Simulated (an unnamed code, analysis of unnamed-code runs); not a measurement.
Entries from a set of simulations; values are calculated unless marked as measured. Some values are withheld and marked by numbers in brackets.

**LiBr (Fm-3m):V_Li (0), patterns of moments**

The cell holds 53 atoms: 26 Li and 27 Br. Cell: a = 11.686 Å, b = 11.686 Å, c = 11.686 Å, α = 60.0°, β = 60.0°, γ = 60.0°. It derives from LiBr (space group Fm-3m). Nearest the centre at fractional (0.667, 0.667, 0.333): Br32 at 2.84 Å, Br44 at 2.84 Å, Br28 at 2.84 Å, Br50 at 2.85 Å, Br46 at 2.85 Å, Br34 at 2.85 Å, Li37 at 3.82 Å, Li13 at 3.82 Å.

| Quantity | Value |
| --- | --- |
| method | plane-wave PAW DFT, PBE; single point of a defect supercell from a chosen pattern of moments, total moment held (and 1 further level or step) |
| program | unnamed code and analysis of the unnamed code runs 0.2.0 |
| settings of one run | cutoff 420 eV, 1×1×1 k-mesh, smearing width 0.01 eV, host energy dense -1495.48 eV/atom, host miss at planned k 0.0360204 eV/atom, planned k 1x1x1 Gamma-centred, pattern (0, 1, 0, 0), neighbours (31, 43, 27, 49), cell from the host's, relaxed in a run of its own |
| cost | 6 runs, 94 s in all on 4 threads of Arm Neoverse V2, shared host (the runs of this entry) |
| notes | One k-point samples the zone, so gaps and level spacings can miss the band edges. Keep in mind: sampling at the zone centre alone can move energies of charged and open-shell states by tenths of an eV or more in cells of this size; PBE makes the gap too small and tends to spread out bound carriers. |
| lowest total moment (PBE) | [1] |
| next total moment (PBE) | [2] |

**Question.** What are the withheld values?

[1] lowest total moment (PBE) (Li26Br27 (V_Li)): 1 μB. Under PBE the 6 starts end in 2 distinct energies; a total of 1 μB lies lowest, 4.890 eV under 3 μB.
[2] next total moment (PBE) (Li26Br27 (V_Li)): 3 μB, 4.890 eV higher. Under PBE the 6 starts end in 2 distinct energies; a total of 1 μB lies lowest, 4.890 eV under 3 μB.

[Hosts, paths, dates, database ids (printed as entryN), source tags and the programs' standing remarks are cut or masked in the printed files.]
